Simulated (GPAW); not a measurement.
# Calculated records

```
Quasiparticle gap of PbI2 (P-3m1) in GPAW
1.0
     4.55500    0.00000    0.00000
    -2.27750    3.94475    0.00000
     0.00000    0.00000    6.97700
Pb I
1 2
Direct
  0.00000 0.00000 0.00000
  0.33333 0.66667 0.26500
  0.66667 0.33333 0.73500
# method: DFT, PBE, plane waves, PAW (and 1 further level or step)
# program: GPAW 26.7.0
# settings of one run: cutoff 450 eV, GPAW PAW setups 1.2.1 data release, 3×3×2 k-mesh, nbands 159
# cost: 3 runs, 55 s in all on 4 MPI ranks of Arm Neoverse V2, shared host (the runs of this entry)
# notes: The cell and positions come from the Crystallography Open Database and are kept as given unless a step says otherwise. Limits: no spin-orbit coupling. Bands and cutoff are finite, so the gap is not at the basis limit. The miss can reach some tenths of an eV and take either sign; the mesh is an error of its own. The 3×3×2 mesh is coarse for this cell, which bears on the long-range parts of exchange and screening.
# PBE gap: 2.20 eV, direct
# G0W0 gap on the mesh: 2.93 eV
# GW settings: 3×3×2 mesh, 149 bands, screening to 65 eV, Godby-Needs plasmon pole
# known limits: not at the basis limit; no spin-orbit coupling; coarse k mesh
```

[Paths, hosts, dates, memory and timing lines, banners, echoed tables and standing remarks are left out of the program output.]

[Logs are printed without paths, hosts, clocks, repeated set-up lines and the standing remarks that a program may print on its own settings, such as how far it seeks lower states.]

[Runs of the session that timed out or met a known fault of the program may be left out.]

[Hosts, paths, dates, database ids (printed as entryN), source tags and the programs' standing remarks are cut or masked in the printed files.]
